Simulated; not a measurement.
# LiF (Griceite, Fm-3m) under biaxial strain in the (001) plane, part 2 of 3

Wanted: the shifts of the zone-centre modes of LiF (Griceite, Fm-3m) with strain.

DFT PBE, scalar-relativistic, plane waves, PAW; PAW set soft_1.

So far. Step 3 (Tight relaxation): The forces vanish by symmetry and the pressure is 0.003 GPa, within the tolerances set. The cell now holds 8.41 Å³/atom.

**4. Modes at rest**

The modes at rest are the reference of the series, and the response to a field gives the dielectric tensor and the Born charges.

input.yaml reads:

```yaml
crystal:
  lattice:
    - [0.0, 2.0336087792, 2.0336087792]
    - [2.0336087792, 0.0, 2.0336087792]
    - [2.0336087792, 2.0336087792, 0.0]
  atoms:
    - { symbol: Li, position: [0.0, 0.0, 0.0] }
    - { symbol: F, position: [0.5, 0.5, 0.5] }
kpoints:
  mp_grid: { grid: [12, 12, 12] }
hamiltonian:
  xc: pbe
  pseudopotentials: { kind: paw, paw: { folder: soft_1 } }
scf:
  occupations: { method: fixed }
output:
  eigenvalues: true
phonons:
  method: dfpt
  dielectric: true
  rigid_motions: translations
```

Launch:

```
$ dft run input.yaml --threads 4 --pin off --max-ram 10240MiB --backend cpu --events-out ev --progress --plain --runs-dir out
```

Numbers of over 12 decimals in the logs are rounded to 6 here.

The program printed:

```text
[...]
Crystal: 2 atoms, lattice volume = 16.820 Å³
Basis set: ecut = 420 eV, 331 PW (Γ), exchange–correlation on 40×40×40 points (8 copies of the dense FFT grid, shifted against one another)
Bands: 9, of which v1, the nominal top of the filled ones, is band 5 counted from 1 (4 counted from 0)
Symmetry: 48 space group operations
k-points: 163 of 1728 (irreducible under 8 space group operations, time reversal used)
[...]
SCF iter   1: F=—  HF=-1016.033862 eV  |F-HF|=—  |Δ(HF+E_count)|=         —  Δρ=5.87e-2  dr2=3.07e-1  ethr=3.10e-3  ⟨swp⟩=4.0  Hψ=8141  notcnv=0  defer=296
[...]
SCF iter   8: F=-1016.176277 eV  HF=-1016.176277 eV  |F-HF|=1.14e-13  |Δ(HF+E_count)|=  6.65e-10  Δρ=2.53e-8  dr2=4.89e-14  ethr=1.00e-12  ⟨swp⟩=6.6  Hψ=7323  notcnv=0
SCF 1 converged in 8 iterations: F = -1016.176277 eV  dr2 = 4.89e-14
[...]
NSCF: frozen V_eff on 1 k-points
DFPT response loops at Γ: preconditioner auto → none (the input reference at scf.mixing.eps_inf says where Resta's filter doesn't serve); β = 0.50; Broyden in place of MSR1
SCF converged after 8 iterations
Free energy (F): -1016.176277 eV
[...]
Internal energy: -1016.176277 eV  (E = F + TS)
E sigma→0 (E₀):  -1016.176277 eV
Fermi energy:    0.733192 eV
[...]
--- Band table (eV; the first three rows and the last of 163) ---
[...]
--- Phonons (Γ-DFPT): 2 representative perturbations + reference, on 163 of 1728 k-points (Σ response iterations 7) ---
  k mesh reduced under 8 symmetry operations, with k and −k counted as one. Each operation leaves every solved perturbation unchanged. A smaller set is not considered because the run solves the response to a homogeneous field
  ASR residual: 2.672e-5 → 0.000e0 eV/Å²; symmetrization residual: 9.547e-8 eV/Å²
  ASR residual per site (eV/Å²): 2.09e-5 2.67e-5
  Γ frequencies (cm⁻¹): 0.00 0.00 0.00 265.78 265.78 265.78
  ε∞ (high-frequency dielectric tensor):
        2.048364    -0.000000    -0.000000
        0.000000     2.048364    -0.000000
        0.000000     0.000000     2.048364
  ε⁰ (static dielectric tensor: ions relaxed, cell fixed):
       11.096008     0.000000    -0.000000
        0.000000    11.096008     0.000000
        0.000000     0.000000    11.096008
  ε⁰ − ε∞ (ionic part):
        9.047644     0.000000     0.000000
        0.000000     9.047644     0.000000
        0.000000     0.000000     9.047644
  softest optical mode at Γ: 265.78 cm⁻¹; the repairs (sum rule, projections) moved no ω² at Γ by more than (0.92 cm⁻¹)²
  Born effective charges Z* (e; rows j = field, columns β = displacement):
    site 0:
         1.05380    0.00000    0.00000
        -0.00000    1.05380    0.00000
         0.00000    0.00000    1.05380
    site 1:
        -1.05380   -0.00000    0.00000
         0.00000   -1.05380   -0.00000
         0.00000   -0.00000   -1.05380
  Z* charge neutrality: 1.809e-5 e pre-enforcement
  k-mesh period / interband length: 34.5 Å / 0.76 Å = 45.19 at k = (0.0000, 0.0000, -0.5000), direct gap 10.861 eV — 14 or more, which is no proof of convergence
  optical modes at Γ without the LO–TO term, one row a degenerate level:
      ω (cm⁻¹)  modes    IR ((D/Å)²/amu)
        265.78      3            15.1206
  optical modes at Γ + LO–TO along q̂ = [1.0000, 0.0000, 0.0000]:
      ω (cm⁻¹)  modes    IR ((D/Å)²/amu)
        265.78      2            10.0804
        618.59      1             5.0402
  optical modes at Γ + LO–TO along q̂ = [0.0000, 1.0000, 0.0000]:
      ω (cm⁻¹)  modes    IR ((D/Å)²/amu)
        265.78      2            10.0804
        618.59      1             5.0402
  optical modes at Γ + LO–TO along q̂ = [0.0000, 0.0000, 1.0000]:
      ω (cm⁻¹)  modes    IR ((D/Å)²/amu)
        265.78      2            10.0804
        618.59      1             5.0402
```

It took 4.7 s on 4 threads of Arm Neoverse N1, shared host; peak memory 0.35 GiB; 16 s of CPU time.

This step gave:

```
sum-rule residual before enforcement                    : 2.67e-5 eV/Å²
miss of the charge sum rule                             : 1.81e-5 e
point group                                             : m-3m
highest optical mode at the zone centre (no LO-TO term) : 265.8 cm⁻¹
lowest optical zone-centre mode                         : 265.8 cm⁻¹
mean high-frequency dielectric constant                 : 2.048
largest Born charge (third of the trace)                : 1.054 e
mean static dielectric constant                         : 11.10
top of the zone-centre spectrum with the field          : 618.6 cm⁻¹
```

Without the LO-TO term. Patterns of degenerate modes are one choice out of their space. Modes at Γ, with each element's share of the kinetic energy:

| mode | frequency (cm⁻¹) | symmetry | Li % | F % |
| --- | --- | --- | --- | --- |
| 1 | 0.0 | acoustic | 27 | 73 |
| 2 | 0.0 | acoustic | 27 | 73 |
| 3 | 0.0 | acoustic | 27 | 73 |
| 4 | 265.8 | T1u | 73 | 27 |
| 5 | 265.8 | T1u | 73 | 27 |
| 6 | 265.8 | T1u | 73 | 27 |

Displacements in mode 5 (265.8 cm⁻¹), the largest set to 1:
```
Li1  0.00  0.00  1.00
F2   0.00  0.00 -0.37
```

Optical modes at the zone centre, without and with the macroscopic field of the longitudinal modes; each column is sorted by frequency, so a row need not hold one and the same mode. Modes with and without the field, by row:

| rank among optical modes | no field (cm⁻¹) | q along (1, 0, 0) (cm⁻¹) |
| --- | --- | --- |
| 1 | 265.8 | 265.8 |
| 2 | 265.8 | 265.8 |
| 3 | 265.8 | 618.6 |

Born charge (rows field, columns displacement) (e), principal values of the symmetric part by kind of site:

| atom | atoms with these values | low | middle | high | mean |
| --- | --- | --- | --- | --- | --- |
| Li1 | 1 | 1.05 | 1.05 | 1.05 | 1.05 |
| F2 | 1 | -1.05 | -1.05 | -1.05 | -1.05 |

In full for Li1:

```
1.05 0.00 0.00
0.00 1.05 0.00
0.00 0.00 1.05
```

High-frequency dielectric tensor:

```
2.05 0.00 0.00
0.00 2.05 0.00
0.00 0.00 2.05
```

Static dielectric tensor (ions relaxed, fixed cell):

```
11.10  0.00  0.00
 0.00 11.10  0.00
 0.00  0.00 11.10
```

Transverse modes. Infrared lines, with heights relative to the strongest:

| position (cm⁻¹) | label | relative intensity |
| --- | --- | --- |
| 266 | T1u | 100 |

Before it was imposed, the acoustic sum rule was missed by 2.7e-5 eV/Å² and the charge sum rule by 1.8e-5 e. Small misses are needed for a sound result but don't prove that mesh and cutoff are converged. The lowest optical mode is real, 266 cm⁻¹.

**5. A member of the series: biaxial strain of +4 % in the (001) plane**

The cell takes a biaxial strain of +4 % in the (001) plane. The strained lengths are held, while the rest of the cell and the atoms relax.

input.yaml, the sections that differ from step 4:

```yaml
crystal:
  lattice:
    - [0.0, 2.1149531304, 1.9866216464]
    - [2.1149531304, 0.0, 1.9866216464]
    - [2.1149531304, 2.1149531304, 0.0]
  atoms:
    - { symbol: Li, position: [0.0, 0.0, 0.0] }
    - { symbol: F, position: [0.5, 0.5, 0.5] }
  conventional_axes: [[-1, 1, 1], [1, -1, 1], [1, 1, -1]]
output:
  forces: true
  stress: true
  eigenvalues: true
relax:
  adjacent_minimum: "off"
  f_tol: 0.001
  max_steps: 60
  cell: { stress_tol: 0.01, fix: [a, b, gamma] }
# kpoints, hamiltonian, scf: as in step 4
# phonons: removed
```

The program printed:

```text
[...]
Crystal: 2 atoms, lattice volume = 17.772 Å³
Basis set: ecut = 420 eV, 331 PW (Γ), exchange–correlation on 40×40×40 points (8 copies of the dense FFT grid, shifted against one another)
Bands: 9, of which v1, the nominal top of the filled ones, is band 5 counted from 1 (4 counted from 0)
Symmetry: 16 space group operations
[...]
k-points: 163 of 1728
[...]
P = ⅓ Tr σ = -2.3630 GPa (-23.630 kbar)
--- Band table (eV; the first three rows and the last of 163) ---
[...]
--- Relaxed structure (5 steps of the walk, 5 accepted, 2 SCFs on fresh bases) ---
[...]
cell:  # Å, volume = 17.6496 Å³
    - [0, 2.1149531304, 1.972888]
    - [2.1149531304, 0, 1.972888]
    - [2.1149531304, 2.1149531304, 0]
  atoms:
    - { symbol: Li, position: [0, 0, 0] }
    - { symbol: F, position: [0.500000, 0.500000, 0.500000] }
[key lines of the parts left out:]
SCF converged after 5 iterations
Free energy (F): -1016.159902 eV
Fermi energy:    0.417455 eV
```

It took 6.3 s on 4 threads; peak memory 0.3 GiB.

Relaxation path:

| step | energy less that of the first step (eV) | largest force component (eV/Å) | pressure (GPa) | volume (Å³) |
| --- | --- | --- | --- | --- |
| 1 | 0.0000 | 0.0000 | -2.85 | 17.77 |
| 2 | -0.0002 | 0.0000 | -2.76 | 17.75 |
| 3 | -0.0006 | 0.0000 | -2.34 | 17.65 |
| 4 | -0.0006 | 0.0000 | -2.36 | 17.66 |
| 5* | -0.0003 | 0.0000 | -2.39 | 17.66 |
| 6 | -0.0003 | 0.0000 | -2.36 | 17.65 |
| 7* | -0.0003 | 0.0000 | -2.36 | 17.65 |

Relaxation steps marked * repeat the geometry before them on a plane-wave basis chosen anew for their cell, so energy and pressure can jump there.

The run keeps the 16 symmetry operations that it works with, so distortions that break them were not tested.

| conventional cell, symmetrised | before | after | change |
| --- | --- | --- | --- |
| a (Å) | 2.991 | 2.991 | +0.0 % |
| b (Å) | 2.991 | 2.991 | +0.0 % |
| c (Å) | 3.973 | 3.946 | -0.7 % |
| volume (Å³/atom) | 8.89 | 8.82 | -0.7 % |

Final coordinates:

```xyz
2
Lattice="0.0000 2.1150 1.9729 2.1150 0.0000 1.9729 2.1150 2.1150 0.0000" Properties=species:S:1:pos:R:3 pbc="T T T"
Li    0.0000    0.0000    0.0000
F     2.1150    2.1150    1.9729
```

This step gave:

```yaml
pressure: -2.363 GPa
gap_on_the_k_mesh: 8.376 eV
volume_per_atom: 8.825 Å³
```

The forces vanish by symmetry.

The cell shrank by 0.7 % in volume.

**6. Zone-centre modes of the member: biaxial strain of +4 % in the (001) plane**

The zone-centre modes follow for biaxial strain of +4 % in the (001) plane, with the response to a field.

input.yaml, the sections that differ from step 5:

```yaml
crystal:
  lattice:
    - [0.0, 2.1149531304, 1.9728879]
    - [2.1149531304, 0.0, 1.9728879]
    - [2.1149531304, 2.1149531304, 0.0]
  atoms:
    - { symbol: Li, position: [0.0, 0.0, 0.0] }
    - { symbol: F, position: [0.5, 0.5, 0.5] }
output:
  eigenvalues: true
phonons:
  method: dfpt
  dielectric: true
  rigid_motions: translations
# kpoints, hamiltonian, scf: as in step 5
# relax: removed
```

The program printed:

```text
[...]
Crystal: 2 atoms, lattice volume = 17.650 Å³
Basis set: ecut = 420 eV, 331 PW (Γ), exchange–correlation on 40×40×40 points (8 copies of the dense FFT grid, shifted against one another)
Bands: 9, of which v1, the nominal top of the filled ones, is band 5 counted from 1 (4 counted from 0)
Symmetry: 16 space group operations
k-points: 476 of 1728 (irreducible under 2 space group operations, time reversal used)
[...]
SCF iter   1: F=—  HF=-1016.009345 eV  |F-HF|=—  |Δ(HF+E_count)|=         —  Δρ=5.79e-2  dr2=3.20e-1  ethr=3.10e-3  ⟨swp⟩=4.0  Hψ=23959  notcnv=0  defer=853
[...]
SCF iter   8: F=-1016.159902 eV  HF=-1016.159902 eV  |F-HF|=1.14e-13  |Δ(HF+E_count)|=  7.05e-10  Δρ=2.83e-8  dr2=3.75e-14  ethr=1.00e-12  ⟨swp⟩=6.6  Hψ=21388  notcnv=0
SCF 1 converged in 8 iterations: F = -1016.159902 eV  dr2 = 3.75e-14
[...]
SCF converged after 8 iterations
Free energy (F): -1016.159902 eV
[...]
Internal energy: -1016.159902 eV  (E = F + TS)
E sigma→0 (E₀):  -1016.159902 eV
Fermi energy:    0.417455 eV
[...]
--- Band table (eV; the first three rows and the last of 476) ---
[...]
ASR residual: 1.241e-4 → 0.000e0 eV/Å²; symmetrization residual: 3.229e-7 eV/Å²
  ASR residual per site (eV/Å²): 1.24e-4 8.63e-5
  Γ frequencies (cm⁻¹): 0.00 0.00 0.00 145.85 145.85 360.05
  ε∞ (high-frequency dielectric tensor):
        2.042820     0.000000     0.000000
        0.000000     2.042820     0.000000
        0.000000     0.000000     2.009437
  ε⁰ (static dielectric tensor: ions relaxed, cell fixed):
       30.753902     0.000000     0.000000
        0.000000    30.753902     0.000000
        0.000000     0.000000     6.774875
  ε⁰ − ε∞ (ionic part):
       28.711082     0.000000     0.000000
        0.000000    28.711082     0.000000
        0.000000     0.000000     4.765438
[...]
Born effective charges Z* (e; rows j = field, columns β = displacement):
    site 0:
         1.05526    0.00000    0.00000
         0.00000    1.05526    0.00000
         0.00000    0.00000    1.06130
    site 1:
        -1.05526    0.00000    0.00000
         0.00000   -1.05526   -0.00000
         0.00000    0.00000   -1.06130
  Z* charge neutrality: 2.699e-5 e pre-enforcement
[...]
optical modes at Γ without the LO–TO term, one row a degenerate level:
      ω (cm⁻¹)  modes    IR ((D/Å)²/amu)
        145.85      2            10.1084
        360.05      1             5.1122
  optical modes at Γ + LO–TO along q̂ = [1.0000, 0.0000, 0.0000]:
      ω (cm⁻¹)  modes    IR ((D/Å)²/amu)
        145.85      1             5.0542
        360.05      1             5.1122
        565.91      1             5.0542
  optical modes at Γ + LO–TO along q̂ = [0.0000, 1.0000, 0.0000]:
      ω (cm⁻¹)  modes    IR ((D/Å)²/amu)
        145.85      1             5.0542
        360.05      1             5.1122
        565.91      1             5.0542
  optical modes at Γ + LO–TO along q̂ = [0.0000, 0.0000, 1.0000]:
      ω (cm⁻¹)  modes    IR ((D/Å)²/amu)
        145.85      2            10.1084
        661.12      1             5.1122
```

Run time: 19 s. Hardware: 4 threads; peak memory 0.5 GiB.

This step gave:

- sum-rule residual before enforcement: 1.24e-4 eV/Å²
- miss of the charge sum rule: 2.70e-5 e
- point group: 4/mmm
- highest optical mode at the zone centre (no LO-TO term): 360.1 cm⁻¹
- lowest optical zone-centre mode: 145.8 cm⁻¹
- mean high-frequency dielectric constant: 2.032
- largest Born charge (third of the trace): 1.057 e
- mean static dielectric constant: 22.76
- top of the zone-centre spectrum with the field: 661.1 cm⁻¹

Without the LO-TO term. Patterns of degenerate modes are one choice out of their space. Modes at Γ, with each element's share of the kinetic energy:

| mode | frequency (cm⁻¹) | symmetry | Li % | F % |
| --- | --- | --- | --- | --- |
| 1 | 0.0 | acoustic | 27 | 73 |
| 2 | 0.0 | acoustic | 27 | 73 |
| 3 | 0.0 | acoustic | 27 | 73 |
| 4 | 145.8 | Eu | 73 | 27 |
| 5 | 145.8 | Eu | 73 | 27 |
| 6 | 360.1 | A2u | 73 | 27 |

Displacements in mode 4 (145.8 cm⁻¹), the largest set to 1:
```
Li1  0.00  1.00  0.00
F2   0.00 -0.37  0.00
```

Displacements in mode 6 (360.1 cm⁻¹), the largest set to 1:
```
Li1  0.00  0.00  1.00
F2   0.00  0.00 -0.37
```

Transverse modes. Infrared lines, with heights relative to the strongest:

| position (cm⁻¹) | label | relative intensity |
| --- | --- | --- |
| 146 | Eu | 100 |
| 360 | A2u | 51 |

Without the LO-TO term the lowest optical mode is real, 146 cm⁻¹, and the highest lies at 360.1 cm⁻¹.

For the highest optical mode at the zone centre (no LO-TO term), step 4 gave 266 cm⁻¹; this run, with strain 4 %, gives 360 cm⁻¹ (+35 %).

**7. Relaxation of a member: biaxial strain of -4 % in the (001) plane**

The cell takes a biaxial strain of -4 % in the (001) plane. The strained lengths are held, while the rest of the cell and the atoms relax.

input.yaml, the sections that differ from step 6:

```yaml
crystal:
  lattice:
    - [0.0, 1.952264428, 2.0920293977]
    - [1.952264428, 0.0, 2.0920293977]
    - [1.952264428, 1.952264428, 0.0]
  atoms:
    - { symbol: Li, position: [0.0, 0.0, 0.0] }
    - { symbol: F, position: [0.5, 0.5, 0.5] }
  conventional_axes: [[-1, 1, 1], [1, -1, 1], [1, 1, -1]]
output:
  forces: true
  stress: true
  eigenvalues: true
relax:
  adjacent_minimum: "off"
  f_tol: 0.001
  max_steps: 60
  cell: { stress_tol: 0.01, fix: [a, b, gamma] }
# kpoints, hamiltonian, scf: as in step 6
# phonons: removed
```

The program printed:

```text
[...]
Crystal: 2 atoms, lattice volume = 15.947 Å³
Basis set: ecut = 420 eV, 315 PW (Γ), exchange–correlation on 40×40×40 points (8 copies of the dense FFT grid, shifted against one another)
Bands: 9, of which v1, the nominal top of the filled ones, is band 5 counted from 1 (4 counted from 0)
Symmetry: 16 space group operations
[...]
k-points: 163 of 1728
[...]
P = ⅓ Tr σ = 3.9867 GPa (39.867 kbar)
--- Band table (eV; the first three rows and the last of 163) ---
[...]
--- Relaxed structure (5 steps of the walk, 5 accepted, 2 SCFs on fresh bases) ---
[...]
cell:  # Å, volume = 16.1204 Å³
    - [0.0, 1.952264428, 2.114801]
    - [1.952264428, 0, 2.114801]
    - [1.952264428, 1.952264428, 0]
  atoms:
    - { symbol: Li, position: [0, 0, 0] }
    - { symbol: F, position: [0.5, 0.5, 0.5] }
[key lines of the parts left out:]
SCF converged after 5 iterations
Free energy (F): -1016.153249 eV
Fermi energy:    1.144176 eV
```

Elapsed: 6 s, on 4 threads; peak memory 0.29 GiB.

Step by step:

| step | energy less that of the first step (eV) | largest force component (eV/Å) | pressure (GPa) | volume (Å³) |
| --- | --- | --- | --- | --- |
| 1 | 0.0000 | 0.0000 | 4.67 | 15.95 |
| 2 | -0.0001 | 0.0000 | 4.56 | 15.97 |
| 3 | -0.0001 | 0.0000 | 4.01 | 16.10 |
| 4 | -0.0001 | 0.0000 | 4.00 | 16.10 |
| 5* | -0.0005 | 0.0000 | 4.06 | 16.10 |
| 6 | -0.0005 | 0.0000 | 3.98 | 16.12 |
| 7* | -0.0005 | 0.0000 | 3.99 | 16.12 |

Relaxation steps marked * repeat the geometry before them on a plane-wave basis chosen anew for their cell, so energy and pressure can jump there.

The run keeps the 16 symmetry operations that it works with, so distortions that break them were not tested.

| conventional cell, symmetrised | before | after | change |
| --- | --- | --- | --- |
| a (Å) | 2.761 | 2.761 | -0.0 % |
| b (Å) | 2.761 | 2.761 | -0.0 % |
| c (Å) | 4.184 | 4.230 | +1.1 % |
| volume (Å³/atom) | 7.97 | 8.06 | +1.1 % |

Final coordinates:

```cif
data_structure
_symmetry_space_group_name_H-M 'P 1'
_symmetry_Int_Tables_number 1
_cell_length_a 2.8781
_cell_length_b 2.8781
_cell_length_c 2.7609
_cell_angle_alpha 61.338
_cell_angle_beta 61.338
_cell_angle_gamma 57.323
_cell_volume 16.12
loop_
_atom_site_label
_atom_site_type_symbol
_atom_site_fract_x
_atom_site_fract_y
_atom_site_fract_z
_atom_site_occupancy
Li1 Li 0.00000 0.00000 0.00000 1
F2 F 0.50000 0.50000 0.50000 1
```

This step gave:

```
pressure          : 3.987 GPa
gap on the k-mesh : 9.103 eV
volume per atom   : 8.060 Å³
```

The forces vanish by symmetry.

The cell grew by 1.1 % in volume.

(Part 2 of 3 ends here.)

[Logs are printed without paths, hosts, clocks, repeated set-up lines and the standing remarks that a program may print on its own settings, such as how far it seeks lower states.]

[Hosts, paths, dates, database ids (printed as entryN), source tags and the programs' standing remarks are cut or masked in the printed files.]
